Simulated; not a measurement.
# Charge state 0 of V_N-V_Be in Be3N2 (P6_3/mmc)

Wanted: the geometry of V_N-V_Be at charge 0 in Be3N2 (P6_3/mmc), and the states that it brings. We take a cell of 120 host atoms with 1 N and 1 Be taken out.

Calculated with an electronic-structure code; plane-wave PAW DFT, PBEsol and r2SCAN; relaxation and single points of a defect supercell.

## 1. The structure

The cell holds 118 atoms: 71 Be and 47 N. Cell: a = 9.829 Å, b = 9.829 Å, c = 9.710 Å, α = 90.0°, β = 90.0°, γ = 120.0°. It derives from Be3N2 (space group P6_3/mmc). Nearest the centre at fractional (0.500, 0.583, 0.539): Be100 at 1.82 Å, Be42 at 1.82 Å, Be94 at 2.20 Å, N54 at 2.20 Å, N111 at 2.20 Å, Be6 at 2.20 Å, Be105 at 2.21 Å, N116 at 2.21 Å.

Known beforehand: the electronic dielectric constant, (4.54, 4.54, 5.47), and the static one, (11.71, 11.71, 32.82), from a response run on this crystal (DFPT, PBEsol) at that run's own cell.

The cell's shortest repeat is 9.7 Å.

Spin is on, and the cell's moment is fixed at 1 μB.

## 2. Relaxation, PBEsol

Random displacements of about 0.05 Å break the site symmetry at the start, so that the relaxation can reach a distorted minimum if there is one. Forces are taken at one point at (¼, ¼, ¼). The electron count is odd, so at least one spin is unpaired; this run locks the moment at 1 μB.

The input, q0_M1.relax/input.yaml:

```yaml
crystal:
  lattice:
    - [8.51188336, 4.91433815, 0.0]
    - [-8.51188336, 4.91433815, 0.0]
    - [0.0, 0.0, 9.71005664]
  atoms:
    - { symbol: Be, position: [0.0, 0.33333333, 0.07824696] }
    - { symbol: Be, position: [0.16666667, 0.16666667, 0.07824696] }
    - { symbol: Be, position: [0.33333333, 0.0, 0.07824696] }
    - { symbol: Be, position: [0.0, 0.16666667, 0.57824696] }
    - { symbol: Be, position: [0.16666667, 0.0, 0.57824696] }
    - { symbol: Be, position: [0.33333333, 0.33333333, 0.57824696] }
    - { symbol: Be, position: [0.0, 0.16666667, 0.92175304] }
    - { symbol: Be, position: [0.16666667, 0.0, 0.92175304] }
    - { symbol: Be, position: [0.33333333, 0.33333333, 0.92175304] }
    - { symbol: Be, position: [0.0, 0.33333333, 0.42175304] }
    - { symbol: Be, position: [0.16666667, 0.16666667, 0.42175304] }
    - { symbol: Be, position: [0.33333333, 0.0, 0.42175304] }
    - { symbol: Be, position: [0.0, 0.0, 0.25] }
    - { symbol: Be, position: [0.16666667, 0.33333333, 0.25] }
    - { symbol: Be, position: [0.33333333, 0.16666667, 0.25] }
    - { symbol: Be, position: [0.0, 0.0, 0.75] }
    - { symbol: Be, position: [0.16666667, 0.33333333, 0.75] }
    - { symbol: Be, position: [0.33333333, 0.16666667, 0.75] }
    - { symbol: "N", position: [0.0, 0.0, 0.0] }
    - { symbol: "N", position: [0.16666667, 0.33333333, 0.0] }
    - { symbol: "N", position: [0.33333333, 0.16666667, 0.0] }
    - { symbol: "N", position: [0.0, 0.0, 0.5] }
    - { symbol: "N", position: [0.16666667, 0.33333333, 0.5] }
    - { symbol: "N", position: [0.33333333, 0.16666667, 0.5] }
    - { symbol: "N", position: [0.0, 0.33333333, 0.25] }
    - { symbol: "N", position: [0.16666667, 0.16666667, 0.25] }
    - { symbol: "N", position: [0.33333333, 0.0, 0.25] }
    - { symbol: "N", position: [0.0, 0.16666667, 0.75] }
    - { symbol: "N", position: [0.16666667, 0.0, 0.75] }
    - { symbol: "N", position: [0.33333333, 0.33333333, 0.75] }
    - { symbol: Be, position: [0.0, 0.83333333, 0.07824696] }
    - { symbol: Be, position: [0.16666667, 0.66666667, 0.07824696] }
    - { symbol: Be, position: [0.33333333, 0.5, 0.07824696] }
    - { symbol: Be, position: [0.0, 0.66666667, 0.57824696] }
    - { symbol: Be, position: [0.16666667, 0.5, 0.57824696] }
    - { symbol: Be, position: [0.33333333, 0.83333333, 0.57824696] }
    - { symbol: Be, position: [0.0, 0.66666667, 0.92175304] }
    - { symbol: Be, position: [0.16666667, 0.5, 0.92175304] }
    - { symbol: Be, position: [0.33333333, 0.83333333, 0.92175304] }
    - { symbol: Be, position: [0.0, 0.83333333, 0.42175304] }
    - { symbol: Be, position: [0.16666667, 0.66666667, 0.42175304] }
    - { symbol: Be, position: [0.33333333, 0.5, 0.42175304] }
    - { symbol: Be, position: [0.0, 0.5, 0.25] }
    - { symbol: Be, position: [0.16666667, 0.83333333, 0.25] }
    - { symbol: Be, position: [0.33333333, 0.66666667, 0.25] }
    - { symbol: Be, position: [0.0, 0.5, 0.75] }
    - { symbol: Be, position: [0.16666667, 0.83333333, 0.75] }
    - { symbol: Be, position: [0.33333333, 0.66666667, 0.75] }
    - { symbol: "N", position: [0.0, 0.5, 0.0] }
    - { symbol: "N", position: [0.16666667, 0.83333333, 0.0] }
    - { symbol: "N", position: [0.33333333, 0.66666667, 0.0] }
    - { symbol: "N", position: [0.0, 0.5, 0.5] }
    - { symbol: "N", position: [0.16666667, 0.83333333, 0.5] }
    - { symbol: "N", position: [0.33333333, 0.66666667, 0.5] }
    - { symbol: "N", position: [0.0, 0.83333333, 0.25] }
    - { symbol: "N", position: [0.16666667, 0.66666667, 0.25] }
    - { symbol: "N", position: [0.33333333, 0.5, 0.25] }
    - { symbol: "N", position: [0.0, 0.66666667, 0.75] }
    - { symbol: "N", position: [0.16666667, 0.5, 0.75] }
    - { symbol: "N", position: [0.33333333, 0.83333333, 0.75] }
    - { symbol: Be, position: [0.5, 0.33333333, 0.07824696] }
    - { symbol: Be, position: [0.66666667, 0.16666667, 0.07824696] }
    - { symbol: Be, position: [0.83333333, 0.0, 0.07824696] }
    - { symbol: Be, position: [0.5, 0.16666667, 0.57824696] }
    - { symbol: Be, position: [0.66666667, 0.0, 0.57824696] }
    - { symbol: Be, position: [0.83333333, 0.33333333, 0.57824696] }
    - { symbol: Be, position: [0.5, 0.16666667, 0.92175304] }
    - { symbol: Be, position: [0.66666667, 0.0, 0.92175304] }
    - { symbol: Be, position: [0.83333333, 0.33333333, 0.92175304] }
    - { symbol: Be, position: [0.5, 0.33333333, 0.42175304] }
    - { symbol: Be, position: [0.66666667, 0.16666667, 0.42175304] }
    - { symbol: Be, position: [0.83333333, 0.0, 0.42175304] }
    - { symbol: Be, position: [0.5, 0.0, 0.25] }
    - { symbol: Be, position: [0.66666667, 0.33333333, 0.25] }
    - { symbol: Be, position: [0.83333333, 0.16666667, 0.25] }
    - { symbol: Be, position: [0.5, 0.0, 0.75] }
    - { symbol: Be, position: [0.66666667, 0.33333333, 0.75] }
    - { symbol: Be, position: [0.83333333, 0.16666667, 0.75] }
    - { symbol: "N", position: [0.5, 0.0, 0.0] }
    - { symbol: "N", position: [0.66666667, 0.33333333, 0.0] }
    - { symbol: "N", position: [0.83333333, 0.16666667, 0.0] }
    - { symbol: "N", position: [0.5, 0.0, 0.5] }
    - { symbol: "N", position: [0.66666667, 0.33333333, 0.5] }
    - { symbol: "N", position: [0.83333333, 0.16666667, 0.5] }
    - { symbol: "N", position: [0.5, 0.33333333, 0.25] }
    - { symbol: "N", position: [0.66666667, 0.16666667, 0.25] }
    - { symbol: "N", position: [0.83333333, 0.0, 0.25] }
    - { symbol: "N", position: [0.5, 0.16666667, 0.75] }
    - { symbol: "N", position: [0.66666667, 0.0, 0.75] }
    - { symbol: "N", position: [0.83333333, 0.33333333, 0.75] }
    - { symbol: Be, position: [0.5, 0.83333333, 0.07824696] }
    - { symbol: Be, position: [0.66666667, 0.66666667, 0.07824696] }
    - { symbol: Be, position: [0.83333333, 0.5, 0.07824696] }
    - { symbol: Be, position: [0.66666667, 0.5, 0.57824696] }
    - { symbol: Be, position: [0.83333333, 0.83333333, 0.57824696] }
    - { symbol: Be, position: [0.5, 0.66666667, 0.92175304] }
    - { symbol: Be, position: [0.66666667, 0.5, 0.92175304] }
    - { symbol: Be, position: [0.83333333, 0.83333333, 0.92175304] }
    - { symbol: Be, position: [0.5, 0.83333333, 0.42175304] }
    - { symbol: Be, position: [0.66666667, 0.66666667, 0.42175304] }
    - { symbol: Be, position: [0.83333333, 0.5, 0.42175304] }
    - { symbol: Be, position: [0.5, 0.5, 0.25] }
    - { symbol: Be, position: [0.66666667, 0.83333333, 0.25] }
    - { symbol: Be, position: [0.83333333, 0.66666667, 0.25] }
    - { symbol: Be, position: [0.5, 0.5, 0.75] }
    - { symbol: Be, position: [0.66666667, 0.83333333, 0.75] }
    - { symbol: Be, position: [0.83333333, 0.66666667, 0.75] }
    - { symbol: "N", position: [0.5, 0.5, 0.0] }
    - { symbol: "N", position: [0.66666667, 0.83333333, 0.0] }
    - { symbol: "N", position: [0.83333333, 0.66666667, 0.0] }
    - { symbol: "N", position: [0.66666667, 0.83333333, 0.5] }
    - { symbol: "N", position: [0.83333333, 0.66666667, 0.5] }
    - { symbol: "N", position: [0.5, 0.83333333, 0.25] }
    - { symbol: "N", position: [0.66666667, 0.66666667, 0.25] }
    - { symbol: "N", position: [0.83333333, 0.5, 0.25] }
    - { symbol: "N", position: [0.5, 0.66666667, 0.75] }
    - { symbol: "N", position: [0.66666667, 0.5, 0.75] }
    - { symbol: "N", position: [0.83333333, 0.83333333, 0.75] }
  host:
    repeats: [2, 2, 1]
    atoms:
      - { symbol: Be, position: [0.0, 0.66666667, 0.07824696] }
      - { symbol: Be, position: [0.33333333, 0.33333333, 0.07824696] }
      # ... 28 more atoms of the perfect host
basis:
  ecutwfc: 420
  xc_grid: 2
hamiltonian:
  xc: pbesol
kpoints:
  mp_grid: { grid: [1, 1, 1], shift: [0.25, 0.25, 0.25] }
magnetization:
  spin_polarized: true
  initial_magnetization: 1
  spin_locking: { lock_magnetization: hard }
scf:
  occupations: { method: fixed }
  max_iter: 80
output:
  forces: true
  charged_corrections:
    epsilon: [4.54, 4.54, 5.47]
    static_epsilon: [11.71, 11.71, 32.82]
    defect_position: [0.5, 0.583333, 0.539123]
relax:
  f_tol: 0.02
  max_steps: 80
  random_displacement: { amplitude: 0.05, seed: 5617 }
checkpoint:
  write: "../q0_M1.relax.run"
  compress: false
  write_wavefunctions: true
  write_every: 100000
```

On the command line:

```sh
$ dft run input.yaml --threads 4 --pin off --max-ram 7536MiB --backend cpu --events-out ev --progress --plain --runs-dir out
```

Numbers of over 12 decimals in the logs are rounded to 6 here.

Log:

```text
[... repeated set-up lines and file paths are left out, and long positions are rounded to six places ...]
Engine: dft, aarch64-unknown-linux-gnu
Pseudopotentials: kind: paw
Pseudopotential: Be, paw, valence charge 2, recommended cutoff 420 eV (normal), Be.paw
Pseudopotential: N, paw, valence charge 5, recommended cutoff 420 eV (normal), N.paw
Functional definition: PBEsol
  exchange = pbesol_x
  correlation = pbesol_c
Crystal: 118 atoms, lattice volume = 812.349 Å³
Basis set: ecut = 420 eV, 15933 PW (Γ), exchange–correlation on 144×144×144 points (8 copies of the dense FFT grid, shifted against one another)
Bands: 307, of which v1, the nominal top of the filled ones, is band 189 counted from 1 (188 counted from 0)
Symmetry: 1 space group operations
k-points: 1
Non-local potential: Be, projectors of the file, l = 0: 2, l = 1: 2, l = 2: 1
Non-local potential: N, projectors of the file, l = 0: 2, l = 1: 2, l = 2: 1
PAW form: soft (Blöchl's): semilocal exchange-correlation on the pseudo side does not see the compensation charge
PAW frozen core: Be, regenerated for the run's functional, and the local potential with it (the file was generated under x = pbe(κ = 0.804, μ = 0.219515), c = pbe(β = 0.066725))
PAW frozen core: N, regenerated for the run's functional, and the local potential with it (the file was generated under x = pbe(κ = 0.804, μ = 0.219515), c = pbe(β = 0.066725))
PAW one-centre angular grid: Be, 110 points (default); XC on 64 Gauss nodes
PAW one-centre angular grid: N, 110 points (default); XC on 64 Gauss nodes
Initial density: superposition of atomic densities (chi_scale 0.1, normalization cell, long waves kept (reshape's long-wave potential 0.15 eV rms))
Starting moments: Σ|m| = 1 μB on 118 of 118 sites
Initial wavefunctions: pseudopotential atomic-orbital guess
Functional: x = pbesol(κ = 0.804, μ = 0.123457), c = pbesol(β = 0.046)
SCF iter   1: F=—  HF=-24368.782359 eV  |F-HF|=—  |Δ(HF+E_count)|=         —  Δρ=5.98e-2 (↑5.92e-2 ↓5.98e-2)  dr2=1.36e2  dr2_m=5.76e-2  M=1.000 μB ∫|m|=1.002 μB  β_m=0.30  ethr=3.10e-3  ⟨swp⟩=6.0  Hψ=2268  notcnv=0  defer=230
preconditioner: auto → Resta (q_TF=auto, 2.401 Å⁻¹)  ε∞=3.4  [insulator: Δε(μ)=1.211 eV  Ē_g=16.253 eV  n_scr=198 (ndim 8)  ℏωp=25.3 eV  f_vac=0.000  ε∞_Penn≈3.4]
spin=Collinear: Resta preconditioning applied to the charge; magnetization (m = ρ↑ − ρ↓) channel mixes plain (no charge-response kernel on spin).
SCF iter   2: F=—  HF=-24337.322984 eV  |F-HF|=—  |Δ(HF+E_count)|=    3.15e1  Δρ=3.08e-2 (↑3.05e-2 ↓3.08e-2)  dr2=3.65e1  dr2_m=2.48e-2  M=1.000 μB ∫|m|=1.003 μB  β_m=0.45  ethr=3.10e-3  ⟨swp⟩=2.0  Hψ=1014  notcnv=0  defer=226
SCF iter   3: F=—  HF=-24327.899211 eV  |F-HF|=—  |Δ(HF+E_count)|=    9.42e0  Δρ=1.58e-2 (↑1.23e-2 ↓1.58e-2)  dr2=4.89e0  dr2_m=1.75e-1  M=1.000 μB ∫|m|=1.056 μB  β_m=0.71  ethr=3.10e-3  ⟨swp⟩=2.5  Hψ=876  notcnv=0  defer=231
SCF iter   4: F=—  HF=-24327.936804 eV  |F-HF|=—  |Δ(HF+E_count)|=   3.76e-2  Δρ=1.11e-2 (↑6.35e-3 ↓1.11e-2)  dr2=3.58e0  dr2_m=8.56e-2  M=1.000 μB ∫|m|=1.072 μB  β_m=0.66  ethr=1.30e-3  ⟨swp⟩=3.0  Hψ=816  notcnv=0  defer=232
SCF iter   5: F=—  HF=-24327.399728 eV  |F-HF|=—  |Δ(HF+E_count)|=   5.37e-1  Δρ=6.62e-3 (↑1.39e-3 ↓6.62e-3)  dr2=9.54e-1  dr2_m=7.53e-2  M=1.000 μB ∫|m|=1.082 μB  β_m=0.65  ethr=9.51e-4  ⟨swp⟩=2.0  Hψ=801  notcnv=0  defer=233
SCF iter   6: F=—  HF=-24327.322036 eV  |F-HF|=—  |Δ(HF+E_count)|=   7.77e-2  Δρ=4.98e-3 (↑6.88e-4 ↓4.98e-3)  dr2=5.28e-1  dr2_m=4.26e-2  M=1.000 μB ∫|m|=1.077 μB  β_m=0.75  ethr=2.53e-4  ⟨swp⟩=2.5  Hψ=519  notcnv=0  defer=233
SCF iter   7: F=—  HF=-24327.287462 eV  |F-HF|=—  |Δ(HF+E_count)|=   3.46e-2  Δρ=2.52e-3 (↑4.41e-4 ↓2.52e-3)  dr2=9.37e-2  dr2_m=1.00e-2  M=1.000 μB ∫|m|=1.061 μB  β_m=0.64  ethr=1.40e-4  ⟨swp⟩=2.0  Hψ=658  notcnv=0  defer=233
SCF iter   8: F=—  HF=-24327.303661 eV  |F-HF|=—  |Δ(HF+E_count)|=   1.62e-2  Δρ=5.77e-3 (↑3.69e-4 ↓5.77e-3)  dr2=6.57e-1  dr2_m=5.74e-2  M=1.000 μB ∫|m|=1.073 μB  β_m=0.47  ethr=2.49e-5  ⟨swp⟩=3.0  Hψ=685  notcnv=0  defer=233  recentre
SCF iter   9: F=—  HF=-24327.281358 eV  |F-HF|=—  |Δ(HF+E_count)|=   2.23e-2  Δρ=1.42e-3 (↑1.99e-4 ↓1.42e-3)  dr2=2.64e-2  dr2_m=3.65e-3  M=1.000 μB ∫|m|=1.063 μB  β_m=0.56  ethr=2.49e-5  ⟨swp⟩=3.0  Hψ=684  notcnv=0  defer=233
SCF iter  10: F=—  HF=-24327.282653 eV  |F-HF|=—  |Δ(HF+E_count)|=   1.30e-3  Δρ=1.79e-3 (↑7.76e-5 ↓1.79e-3)  dr2=6.03e-2  dr2_m=5.86e-3  M=1.000 μB ∫|m|=1.069 μB  β_m=0.46  ethr=7.01e-6  ⟨swp⟩=2.0  Hψ=637  notcnv=0  defer=233
SCF iter  11: F=—  HF=-24327.279772 eV  |F-HF|=—  |Δ(HF+E_count)|=   2.88e-3  Δρ=5.63e-4 (↑4.09e-5 ↓5.63e-4)  dr2=5.14e-3  dr2_m=6.19e-4  M=1.000 μB ∫|m|=1.066 μB  β_m=0.73  ethr=7.01e-6  ⟨swp⟩=2.0  Hψ=537  notcnv=0  defer=230
SCF iter  12: F=—  HF=-24327.279485 eV  |F-HF|=—  |Δ(HF+E_count)|=   2.87e-4  Δρ=1.18e-4 (↑3.38e-5 ↓1.18e-4)  dr2=1.85e-4  dr2_m=2.67e-5  M=1.000 μB ∫|m|=1.067 μB  β_m=0.73  ethr=1.36e-6  ⟨swp⟩=1.5  Hψ=531  notcnv=0  defer=229
SCF iter  13: F=—  HF=-24327.279487 eV  |F-HF|=—  |Δ(HF+E_count)|=   2.83e-6  Δρ=1.11e-4 (↑1.21e-5 ↓1.11e-4)  dr2=2.16e-4  dr2_m=2.26e-5  M=1.000 μB ∫|m|=1.067 μB  β_m=0.73  ethr=4.91e-8  ⟨swp⟩=2.5  Hψ=698  notcnv=0  defer=229
SCF iter  14: F=—  HF=-24327.279479 eV  |F-HF|=—  |Δ(HF+E_count)|=   8.72e-6  Δρ=4.76e-6 (↑4.76e-6 ↓4.63e-6)  dr2=5.24e-7  dr2_m=3.77e-8  M=1.000 μB ∫|m|=1.067 μB  β_m=0.73  ethr=2.65e-9  ⟨swp⟩=2.0  Hψ=1503  notcnv=0
SCF iter  15: F=—  HF=-24327.279479 eV  |F-HF|=—  |Δ(HF+E_count)|=   1.03e-7  Δρ=7.51e-6 (↑1.82e-6 ↓7.51e-6)  dr2=1.14e-6  dr2_m=8.53e-8  M=1.000 μB ∫|m|=1.067 μB  β_m=0.73  ethr=1.39e-10  ⟨swp⟩=2.5  Hψ=1000  notcnv=0
SCF iter  16: F=-24327.279479 eV  HF=-24327.279479 eV  |F-HF|=1.50e-8  |Δ(HF+E_count)|=   4.15e-8  Δρ=1.02e-6 (↑5.56e-7 ↓1.02e-6)  dr2=2.11e-8  dr2_m=1.97e-9  M=1.000 μB ∫|m|=1.067 μB  ethr=1.39e-10  ⟨swp⟩=2.0  Hψ=909  notcnv=0
SCF 1 converged in 16 iterations: F = -24327.279479 eV  dr2 = 2.11e-8
  greatest PAW one-centre occupation: 0.793 electrons in one spin orbital (limit 2), on the N atom at site 115 (counted from 0), in its partial waves of l = 0
relax step   1: F+E_penalty+E_count = -24327.27947869 eV  Δ(F+E_penalty+E_count) = +0.000e0 eV  max|allowed force component| = 2.428e0 eV/Å  Δτ_max = 0.0000 Å  (16 SCF iters, dr2 threshold 1.00e-5 eV, accepted)
[...]
relax step   2: F+E_penalty+E_count = -24330.21345788 eV  Δ(F+E_penalty+E_count) = -2.934e0 eV  max|allowed force component| = 1.671e0 eV/Å  Δτ_max = 0.1293 Å  (7 SCF iters, dr2 threshold 1.00e-4 eV, accepted)
relax step   3: F+E_penalty+E_count = -24331.44897111 eV  Δ(F+E_penalty+E_count) = -1.236e0 eV  max|allowed force component| = 9.999e-1 eV/Å  Δτ_max = 0.1954 Å  (6 SCF iters, dr2 threshold 1.00e-4 eV, accepted)
relax step   4: F+E_penalty+E_count = -24331.74337669 eV  Δ(F+E_penalty+E_count) = -2.944e-1 eV  max|allowed force component| = 3.397e-1 eV/Å  Δτ_max = 0.1138 Å  (5 SCF iters, dr2 threshold 1.00e-4 eV, accepted)
relax step   5: F+E_penalty+E_count = -24331.79656506 eV  Δ(F+E_penalty+E_count) = -5.319e-2 eV  max|allowed force component| = 1.275e-1 eV/Å  Δτ_max = 0.1308 Å  (5 SCF iters, dr2 threshold 1.33e-5 eV, accepted)
relax step   6: F+E_penalty+E_count = -24331.80608275 eV  Δ(F+E_penalty+E_count) = -9.518e-3 eV  max|allowed force component| = 2.484e-2 eV/Å  Δτ_max = 0.0427 Å  (5 SCF iters, dr2 threshold 1.88e-6 eV, accepted)
[...]
relax step   7: F+E_penalty+E_count = -24331.80664824 eV  Δ(F+E_penalty+E_count) = -5.655e-4 eV  max|allowed force component| = 7.422e-3 eV/Å  Δτ_max = 0.0117 Å  (5 SCF iters, accepted)
NSCF: frozen V_eff on 1 k-points
the band table was solved once a step of the walk had ended and its energy, with any forces and stress, was formed, with the checks that follow a solve (3262 applications of the Hamiltonian). They found nothing against the state; [...]
SCF converged after 5 iterations
Magnetization: 1.0000 μB (189.0000 up, 188.0000 down)
Absolute magnetization: 1.0341 μB (∫|ρ↑−ρ↓|, with the PAW one-centre terms)
Spin contamination: 0.0023 ħ² per cell (⟨S²⟩ above its minimum at these occupations)
Per-site moments (μB) at R_I (Å): [(5.419053201407184e-5, 0.689877), (-1.1774795757864307e-5, 0.687977), (4.77498007200586e-5, 0.689033), [... 115 left out ...]
Free energy (F): -24331.806648 eV
Harris-Foulkes:  -24331.806648 eV  (|F-HF|=3.00e-8)
Internal energy: -24331.806648 eV  (E = F + TS)
E sigma→0 (E₀):  -24331.806648 eV
Fermi energy:    8.513796 (↑ 8.513796, ↓ 7.556895) eV
--- Per-component energies (eV) ---
  E_band       = 593.533255
  E_kinetic    = 7812.616406
  E_local      = -10034.654385  (includes V_loc(G=0)·N_el)
  E_nonlocal   = 2472.450218
  E_hartree    = 3248.573608
  E_xc         = -4253.349179
  E_vxc        = -5132.584147  (∫ρ·V_xc dr)
  E_paw        = -9841.510716  (= ΣΔE_a)
  E_vpaw       = -1021.444706  (= ΣTr[D̂ρ^β])
  E_aug_tail   = 0.004539  (compensation charges beyond the density's cutoff)
  E_ewald      = -13737.934509
  E_core_change = 1.997369  (= ΣΔE_core)
  E_smearing   = -0.000000  (= −TS)
  E_closure    = -0.000000  (closes the sum)
  Σ components = -24331.806648   (vs F -24331.806648, Δ=0.00e0)
--- Forces (eV/Å), atoms counted from 1 ---
  atom   1  Be     0.00006736     0.00121890     0.00076776
  atom   2  Be    -0.00046247     0.00056498    -0.00067844
  [... 3 atoms left out ...]
  atom   6  Be     0.00138587     0.00125050     0.00112616
  [... 35 atoms left out ...]
  atom  42  Be     0.00069252    -0.00076041     0.00112383
  [... 11 atoms left out ...]
  atom  54  N     -0.00144088     0.00212285    -0.00611094
  [... 15 atoms left out ...]
  atom  70  Be    -0.00252633     0.00182669     0.00158521
  [... 23 atoms left out ...]
  atom  94  Be    -0.00070277    -0.00225778     0.00002584
  [... 4 atoms left out ...]
  atom  99  Be    -0.00213821     0.00231325     0.00118805
  atom 100  Be     0.00222214    -0.00028666     0.00231076
  [... 4 atoms left out ...]
  atom 105  Be    -0.00226558     0.00137936    -0.00265175
  [... 5 atoms left out ...]
  atom 111  N     -0.00293851    -0.00298906    -0.00444252
  [... 4 atoms left out ...]
  atom 116  N      0.00742167    -0.00252020     0.00661393
  [... 2 atoms left out ...]
  max |Σ_I F_I| component: 4.65e-6 eV/Å
--- Band table (eV) ---
  k-point 0 ↑: bands = ["-8.4173", "-8.1755", "-8.1238", "-8.0183", [... 299 left out ...] "19.2311", "19.2733", "19.2938", "19.3502"]
  k-point 0 ↓: bands = ["-8.4084", "-8.1642", "-8.1145", "-8.0104", [... 299 left out ...] "19.2479", "19.2887", "19.3071", "19.3658"]
--- Relaxed structure (7 steps of the walk, 7 accepted, 0 SCFs on fresh bases) ---
  F+E_penalty+E_count = -24331.80664824 eV   max|allowed force component| = 7.422e-3 eV/Å
  atoms:
    - { symbol: Be, position: [0.003720, 0.336162, 0.076272] }
    - { symbol: Be, position: [0.167073, 0.168141, 0.075465] }
    [... 3 atoms left out ...]
    - { symbol: Be, position: [0.312818, 0.313760, 0.582860] }
    [... 35 atoms left out ...]
    - { symbol: Be, position: [0.314590, 0.509776, 0.421347] }
    [... 11 atoms left out ...]
    - { symbol: N, position: [0.321286, 0.664658, 0.500404] }
    [... 15 atoms left out ...]
    - { symbol: Be, position: [0.500500, 0.313603, 0.418586] }
    [... 23 atoms left out ...]
    - { symbol: Be, position: [0.688001, 0.501102, 0.582853] }
    [... 4 atoms left out ...]
    - { symbol: Be, position: [0.500479, 0.811789, 0.430391] }
    - { symbol: Be, position: [0.686540, 0.695642, 0.421339] }
    [... 4 atoms left out ...]
    - { symbol: Be, position: [0.500420, 0.506756, 0.742936] }
    [... 5 atoms left out ...]
    - { symbol: N, position: [0.679814, 0.843923, 0.500259] }
    [... 4 atoms left out ...]
    - { symbol: N, position: [0.500423, 0.665399, 0.760427] }
    [... 2 atoms left out ...]
```

Run time: 3.1 min. Hardware: 4 threads of Arm Neoverse V1, shared host; peak memory 2.9 GiB.

[end of part 1 of 3]

[Logs are printed without paths, hosts, clocks, repeated set-up lines and the standing remarks that a program may print on its own settings, such as how far it seeks lower states.]

[Hosts, paths, dates, database ids (printed as entryN), source tags and the programs' standing remarks are cut or masked in the printed files.]

[A defect's name tells the site on which it was built; relaxed atoms can leave that site.]

[For some hosts the program warned that the k-mesh of the response run may be too coarse for force constants and the static dielectric constant; such warnings are not shown here.]
